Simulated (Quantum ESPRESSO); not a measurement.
# BAs (F-43m): a volume series of phonon spectra, part 2 of 8

Aim: how the vibrations of BAs shift with volume, and the expansion that follows.

What experiment has found for this phase:
- volume expansion coefficient 11.55 1e-6/K near room temperature (given in “Basic Physical Properties of Cubic Boron Arsenide (three times its linear coefficient)”, 2019, arxiv:1911.11281)
- volume expansion coefficient 10.8 1e-6/K near room temperature (given in “Thermal expansion coefficients of high thermal conducting BAs and BP materials (three times its linear coefficient)”, 2019, arxiv:1906.04101)

Quantum ESPRESSO 7.5; DFT LDA, scalar-relativistic, plane waves, GBRV ultrasoft pseudopotentials.

So far. Step 2 (Probe on a coarse mesh): The start is under -3.1 GPa at this level and looks like an insulator or semiconductor on this mesh.

## (3) Finding the static equilibrium

Phonons are second derivatives about a minimum, so cell and atoms are relaxed first, inside the symmetry of the start.

Contents of relax.in:

```
&CONTROL
  calculation   = 'vc-relax'
  prefix        = 'x'
  outdir        = './tmp'
  pseudo_dir    = './pseudo'
  tprnfor       = .true.
  tstress       = .true.
  forc_conv_thr = 2.0d-05
  etot_conv_thr = 1.0d-07
  nstep         = 40
/
&SYSTEM
  ibrav       = 0
  nat         = 2
  ntyp        = 2
  ecutwfc     = 30.0
  ecutrho     = 180.0
  occupations = 'fixed'
  nbnd        = 6
/
&ELECTRONS
  conv_thr         = 1.0d-11
  mixing_beta      = 0.7
  electron_maxstep = 100
/
&IONS
/
&CELL
  press_conv_thr = 0.1
/
ATOMIC_SPECIES
 B      10.8100  B.upf
 As     74.9216  As.upf
CELL_PARAMETERS angstrom
     0.000000000    2.388500000    2.388500000
     2.388500000    0.000000000    2.388500000
     2.388500000    2.388500000    0.000000000
ATOMIC_POSITIONS crystal
 B      0.000000000   0.000000000   0.000000000
 As     0.250000000   0.250000000   0.250000000
K_POINTS automatic
 10 10 10 0 0 0
```

The run is started by

```bash
OMP_NUM_THREADS=1 mpirun -n 8 pw.x -nk 8 -in relax.in > relax.out
```

The log of the run:

```text
[banner, memory and clock lines left out]
Program PWSCF v.7.5

     Message from routine setup:
     using ibrav=0 with symmetry is DISCOURAGED, use correct ibrav instead

     G-vector sticks info

     bravais-lattice index     =            0
     lattice parameter (alat)  =       6.3832  a.u.
     unit-cell volume          =     183.9087 (a.u.)^3
     number of atoms/cell      =            2
     number of atomic types    =            2
     number of electrons       =         8.00
     number of Kohn-Sham states=            6
     kinetic-energy cutoff     =      30.0000  Ry
     charge density cutoff     =     180.0000  Ry
     scf convergence threshold =      1.0E-11
     mixing beta               =       0.7000
     number of iterations used =            8  plain     mixing
     energy convergence thresh.=      1.0E-07
     force convergence thresh. =      2.0E-05
     press convergence thresh. =      1.0E-01
     Exchange-correlation= SLA  PZ   NOGX NOGC
                           (   1   1   0   0   0   0   0)
     nstep                     =           40

     celldm(1)=   6.383210  celldm(2)=   0.000000  celldm(3)=   0.000000
     celldm(4)=   0.000000  celldm(5)=   0.000000  celldm(6)=   0.000000

     crystal axes: (cart. coord. in units of alat)
               a(1) = (   0.000000   0.707107   0.707107 )
               a(2) = (   0.707107   0.000000   0.707107 )
               a(3) = (   0.707107   0.707107   0.000000 )

     reciprocal axes: (cart. coord. in units 2 pi/alat)
               b(1) = ( -0.707107  0.707107  0.707107 )
               b(2) = (  0.707107 -0.707107  0.707107 )
               b(3) = (  0.707107  0.707107 -0.707107 )

     PseudoPot. # 1 for B  read from file:
     ./pseudo/B.upf
     Pseudo is Ultrasoft + core correction, Zval =  3.0
     Using radial grid of  781 points,  4 beta functions with:
                l(1) =   0
                l(2) =   0
                l(3) =   1
                l(4) =   1
     Q(r) pseudized with  8 coefficients,  rinner =    1.100   1.100   1.100

     PseudoPot. # 2 for As read from file:
     ./pseudo/As.upf
     Pseudo is Ultrasoft + core correction, Zval =  5.0
     Using radial grid of  875 points,  6 beta functions with:
                l(1) =   0
                l(2) =   0
                l(3) =   1
                l(4) =   1
                l(5) =   2
                l(6) =   2
     Q(r) pseudized with  8 coefficients,  rinner =    1.300   1.300   1.300
                                                       1.300   1.300

     atomic species   valence    mass     pseudopotential
     B                 3.00    10.81000     B ( 1.00)
     As                5.00    74.92160     As( 1.00)

     24 Sym. Ops. (no inversion) found

   Cartesian axes

     site n.     atom                  positions (alat units)
         1        B      tau(   1) = (   0.0000000   0.0000000   0.0000000  )
         2        As     tau(   2) = (   0.3535534   0.3535534   0.3535534  )

     number of k points=    47
                       cart. coord. in units 2pi/alat
        k(    1) = (   0.0000000   0.0000000   0.0000000), wk =   0.0020000
        k(    2) = (   0.0707107   0.0707107  -0.0707107), wk =   0.0160000
        k(    3) = (   0.1414214   0.1414214  -0.1414214), wk =   0.0160000
        k(    4) = (   0.2121320   0.2121320  -0.2121320), wk =   0.0160000
        k(    5) = (   0.2828427   0.2828427  -0.2828427), wk =   0.0160000
        k(    6) = (  -0.3535534  -0.3535534   0.3535534), wk =   0.0080000
        k(    7) = (   0.1414214  -0.0000000   0.0000000), wk =   0.0120000
        k(    8) = (   0.2121320   0.0707107  -0.0707107), wk =   0.0480000
        k(    9) = (   0.2828427   0.1414214  -0.1414214), wk =   0.0480000
        k(   10) = (   0.3535534   0.2121320  -0.2121320), wk =   0.0480000
        k(   11) = (  -0.2828427  -0.4242641   0.4242641), wk =   0.0480000
        k(   12) = (  -0.2121320  -0.3535534   0.3535534), wk =   0.0480000
        k(   13) = (  -0.1414214  -0.2828427   0.2828427), wk =   0.0480000
        k(   14) = (  -0.0707107  -0.2121320   0.2121320), wk =   0.0480000
        k(   15) = (   0.0000000  -0.1414214   0.1414214), wk =   0.0240000
        k(   16) = (   0.2828427  -0.0000000   0.0000000), wk =   0.0120000
[...]
Dense  grid:     7583 G-vectors     FFT dimensions: (  27,  27,  27)

     Smooth grid:     4015 G-vectors     FFT dimensions: (  24,  24,  24)

     Initial potential from superposition of free atoms

     starting charge       7.9996, renormalised to       8.0000
     Starting wfcs are    8 randomized atomic wfcs

     per-process dynamical memory:    14.4 Mb

     Self-consistent Calculation

     iteration #  1     ecut=    30.00 Ry     beta= 0.70
     Davidson diagonalization with overlap
     ethr =  1.00E-02,  avg # of iterations =  2.6

     total energy              =     -46.14922461 Ry
     estimated scf accuracy    <       0.14352144 Ry

     iteration #  2     ecut=    30.00 Ry     beta= 0.70
     Davidson diagonalization with overlap
     ethr =  1.79E-03,  avg # of iterations =  2.1

     total energy              =     -46.18377274 Ry
     estimated scf accuracy    <       0.03664713 Ry

     iteration #  3     ecut=    30.00 Ry     beta= 0.70
     Davidson diagonalization with overlap
     ethr =  4.58E-04,  avg # of iterations =  2.0

     total energy              =     -46.19018147 Ry
     estimated scf accuracy    <       0.00038075 Ry

     iteration #  4     ecut=    30.00 Ry     beta= 0.70
     Davidson diagonalization with overlap
     ethr =  4.76E-06,  avg # of iterations =  5.7

     total energy              =     -46.19043250 Ry
     estimated scf accuracy    <       0.00013534 Ry

     iteration #  5     ecut=    30.00 Ry     beta= 0.70
     Davidson diagonalization with overlap
     ethr =  1.69E-06,  avg # of iterations =  2.3

     total energy              =     -46.19046485 Ry
     estimated scf accuracy    <       0.00000097 Ry

     iteration #  6     ecut=    30.00 Ry     beta= 0.70
     Davidson diagonalization with overlap
     ethr =  1.21E-08,  avg # of iterations =  5.3

     total energy              =     -46.19046637 Ry
     estimated scf accuracy    <       0.00000020 Ry

     iteration #  7     ecut=    30.00 Ry     beta= 0.70
     Davidson diagonalization with overlap
     ethr =  2.44E-09,  avg # of iterations =  2.8

     total energy              =     -46.19046644 Ry
     estimated scf accuracy    <          1.4E-09 Ry

     iteration #  8     ecut=    30.00 Ry     beta= 0.70
     Davidson diagonalization with overlap
[...]
b(3) = (  0.712247  0.712247 -0.712247 )

     PseudoPot. # 1 for B  read from file:
     ./pseudo/B.upf
     Pseudo is Ultrasoft + core correction, Zval =  3.0
     Using radial grid of  781 points,  4 beta functions with:
                l(1) =   0
                l(2) =   0
                l(3) =   1
                l(4) =   1
     Q(r) pseudized with  8 coefficients,  rinner =    1.100   1.100   1.100

     PseudoPot. # 2 for As read from file:
     ./pseudo/As.upf
     Pseudo is Ultrasoft + core correction, Zval =  5.0
     Using radial grid of  875 points,  6 beta functions with:
                l(1) =   0
                l(2) =   0
                l(3) =   1
                l(4) =   1
                l(5) =   2
                l(6) =   2
     Q(r) pseudized with  8 coefficients,  rinner =    1.300   1.300   1.300
                                                       1.300   1.300

     atomic species   valence    mass     pseudopotential
     B                 3.00    10.81000     B ( 1.00)
     As                5.00    74.92160     As( 1.00)

     24 Sym. Ops. (no inversion) found

   Cartesian axes

     site n.     atom                  positions (alat units)
         1        B      tau(   1) = (  -0.0000000  -0.0000000   0.0000000  )
         2        As     tau(   2) = (   0.3510016   0.3510016   0.3510016  )

     number of k points=    47
                       cart. coord. in units 2pi/alat
[...]
k(   40) = (   0.0000000  -0.2848990   0.4273485), wk =   0.0480000
        k(   41) = (  -0.1424495  -0.5697980   0.7122475), wk =   0.0480000
        k(   42) = (  -0.0712247  -0.4985732   0.6410227), wk =   0.0960000
        k(   43) = (  -0.0000000  -0.4273485   0.5697980), wk =   0.0480000
        k(   44) = (  -0.7122475   0.1424495   0.0000000), wk =   0.0240000
        k(   45) = (  -0.1424495  -0.4273485   0.7122475), wk =   0.0480000
        k(   46) = (  -0.0712247  -0.3561237   0.6410227), wk =   0.0480000
        k(   47) = (  -0.7122475   0.2848990   0.0000000), wk =   0.0240000

     Dense  grid:     7391 G-vectors     FFT dimensions: (  27,  27,  27)

     Smooth grid:     4015 G-vectors     FFT dimensions: (  24,  24,  24)

     Initial potential from superposition of free atoms

     starting charge       7.9996, renormalised to       8.0000
     Starting wfcs are    8 randomized atomic wfcs

     per-process dynamical memory:    18.8 Mb

     Self-consistent Calculation

[...]
total energy              =     -46.19071001 Ry
[...]
iteration #  8     ecut=    30.00 Ry     beta= 0.70
     Davidson diagonalization with overlap
     ethr =  1.54E-11,  avg # of iterations =  3.7

     total energy              =     -46.19071001 Ry
     estimated scf accuracy    <          5.7E-10 Ry

     iteration #  9     ecut=    30.00 Ry     beta= 0.70
     Davidson diagonalization with overlap
     ethr =  7.06E-12,  avg # of iterations =  2.0

     total energy              =     -46.19071001 Ry
     estimated scf accuracy    <          2.3E-12 Ry

     iteration # 10     ecut=    30.00 Ry     beta= 0.70
     Davidson diagonalization with overlap
     ethr =  1.00E-13,  avg # of iterations =  5.2

     total energy              =     -46.19071001 Ry
     estimated scf accuracy    <          1.3E-11 Ry

     iteration # 11     ecut=    30.00 Ry     beta= 0.70
     Davidson diagonalization with overlap
     ethr =  1.00E-13,  avg # of iterations =  2.0

     total energy              =     -46.19071001 Ry
     estimated scf accuracy    <          4.2E-13 Ry

     iteration # 12     ecut=    30.00 Ry     beta= 0.70
     Davidson diagonalization with overlap
     ethr =  1.00E-13,  avg # of iterations =  1.0

     total energy              =     -46.19071001 Ry
     estimated scf accuracy    <          4.5E-13 Ry

     iteration # 13     ecut=    30.00 Ry     beta= 0.70
     Davidson diagonalization with overlap
     ethr =  1.00E-13,  avg # of iterations =  1.0

     total energy              =     -46.19071001 Ry
     estimated scf accuracy    <          6.6E-13 Ry

     iteration # 14     ecut=    30.00 Ry     beta= 0.70
     Davidson diagonalization with overlap
     ethr =  1.00E-13,  avg # of iterations =  1.0

     total energy              =     -46.19071001 Ry
     estimated scf accuracy    <          1.3E-13 Ry

     iteration # 15     ecut=    30.00 Ry     beta= 0.70
     Davidson diagonalization with overlap
     ethr =  1.00E-13,  avg # of iterations =  1.0

     End of self-consistent calculation

          k = 0.0000 0.0000 0.0000 (   531 PWs)   bands (ev):

[...]
k = 0.0000-0.1424 0.1424 (   515 PWs)   bands (ev):

[...]
k = 0.3561 0.0712-0.0712 (   499 PWs)   bands (ev):

[...]
k = 0.4273 0.1424-0.1424 (   499 PWs)   bands (ev):

[...]
k = 0.0000-0.2849 0.2849 (   505 PWs)   bands (ev):

[...]
k = 0.4273 0.0000-0.0000 (   496 PWs)   bands (ev):

[...]
k = 0.4986 0.0712-0.0712 (   493 PWs)   bands (ev):

[...]
k = 0.5698 0.0000-0.0000 (   488 PWs)   bands (ev):

[...]
k = 0.0000-0.5698 0.5698 (   494 PWs)   bands (ev):

[...]
k =-0.7122 0.0000 0.0000 (   492 PWs)   bands (ev):

[...]
k = 0.2849 0.1424-0.0000 (   500 PWs)   bands (ev):

[...]
k = 0.3561 0.2137-0.0712 (   505 PWs)   bands (ev):

[...]
k = 0.4273 0.1424-0.0000 (   501 PWs)   bands (ev):

[...]
k =-0.2137-0.4986 0.6410 (   498 PWs)   bands (ev):

[...]
k =-0.1424-0.4273 0.5698 (   494 PWs)   bands (ev):

[...]
k =-0.0712-0.3561 0.4986 (   498 PWs)   bands (ev):

[...]
k = 0.0000-0.2849 0.4273 (   499 PWs)   bands (ev):

[...]
k =-0.1424-0.5698 0.7122 (   495 PWs)   bands (ev):

[...]
k =-0.0712-0.4986 0.6410 (   493 PWs)   bands (ev):

[...]
k =-0.0000-0.4273 0.5698 (   499 PWs)   bands (ev):

    -2.8120   0.6830   2.5051   4.7687  11.8066  15.3415

          k =-0.7122 0.1424 0.0000 (   490 PWs)   bands (ev):

    -2.6357   0.2601   3.9622   4.0303  11.0539  11.0665

          k =-0.1424-0.4273 0.7122 (   499 PWs)   bands (ev):

    -3.1573   1.0263   3.0619   4.3942  13.0791  13.9753

          k =-0.0712-0.3561 0.6410 (   494 PWs)   bands (ev):

    -2.7423   0.6714   2.8200   4.0431  13.3782  14.4574

          k =-0.7122 0.2849 0.0000 (   498 PWs)   bands (ev):

    -2.5372   0.5602   3.1648   3.4137  13.1858  13.5314

     highest occupied, lowest unoccupied level (ev):     8.6649    9.7647

!    total energy              =     -46.19071001 Ry
     estimated scf accuracy    <          2.0E-14 Ry

     The total energy is the sum of the following terms:
     one-electron contribution =       6.83334541 Ry
     hartree contribution      =       1.22760073 Ry
     xc contribution           =     -34.17332097 Ry
     ewald contribution        =     -20.07833519 Ry

     convergence has been achieved in  15 iterations

     Forces acting on atoms (cartesian axes, Ry/au):

     atom    1 type  1   force =     0.00000000    0.00000000    0.00000000
     atom    2 type  2   force =    -0.00000000   -0.00000000   -0.00000000

     Total force =     0.000000     Total SCF correction =     0.000000

     Computing stress (Cartesian axis) and pressure

          total   stress  (Ry/bohr**3)                   (kbar)     P=       -0.72
  -0.00000491   0.00000000   0.00000000           -0.72        0.00        0.00
   0.00000000  -0.00000491   0.00000000            0.00       -0.72        0.00
   0.00000000   0.00000000  -0.00000491            0.00        0.00       -0.72

     XML data file, charge density, pseudopotentials, collected wavefunctions
```

Wall time 3.9 s (8 MPI ranks of Arm Neoverse V1, shared host); 31 s of CPU time.

Relaxation path:

| step | energy less that of the first step (eV) | largest force (eV/Å) | volume (Å³) |
| --- | --- | --- | --- |
| 1 | 0.0000 | 0.0000 | 27.25 |
| 2 | -0.0055 | 0.0000 | 26.82 |
| 3 | -0.0058 | 0.0000 | 26.66 |
| 4 | -0.0059 | 0.0000 | 26.67 |
| 5 | -0.0033 | 0.0000 | 26.67 |

| conventional cell, symmetrised | before | after | change |
| --- | --- | --- | --- |
| a (Å) | 4.777 | 4.743 | -0.7 % |
| b (Å) | 4.777 | 4.743 | -0.7 % |
| c (Å) | 4.777 | 4.743 | -0.7 % |
| volume (Å³/atom) | 13.63 | 13.33 | -2.1 % |

The relaxed structure:

```xyz
2
Lattice="0.0000 2.3713 2.3713 2.3713 0.0000 2.3713 2.3713 2.3713 0.0000" Properties=species:S:1:pos:R:3 pbc="T T T"
B     0.0000    0.0000    0.0000
As    1.1856    1.1856    1.1856
```

This step gave:

```yaml
volume_per_atom: 13.33 Å³
pressure: -0.072 GPa
gap_on_the_k_mesh: 1.100 eV
```

After the last step pw.x solved the final cell once more on a basis chosen for it, which moves the energy without moving the atoms.

(Part 2 of 8 ends here.)

[Logs are printed without paths, hosts, clocks, repeated set-up lines and the standing remarks that a program may print on its own settings, such as how far it seeks lower states.]

[Hosts, paths, dates, database ids (printed as entryN), source tags and the programs' standing remarks are cut or masked in the printed files.]

[A step with changed settings may run another functional than the one named; its input shows which.]

[Of the runs on displaced cells, only some may be shown.]
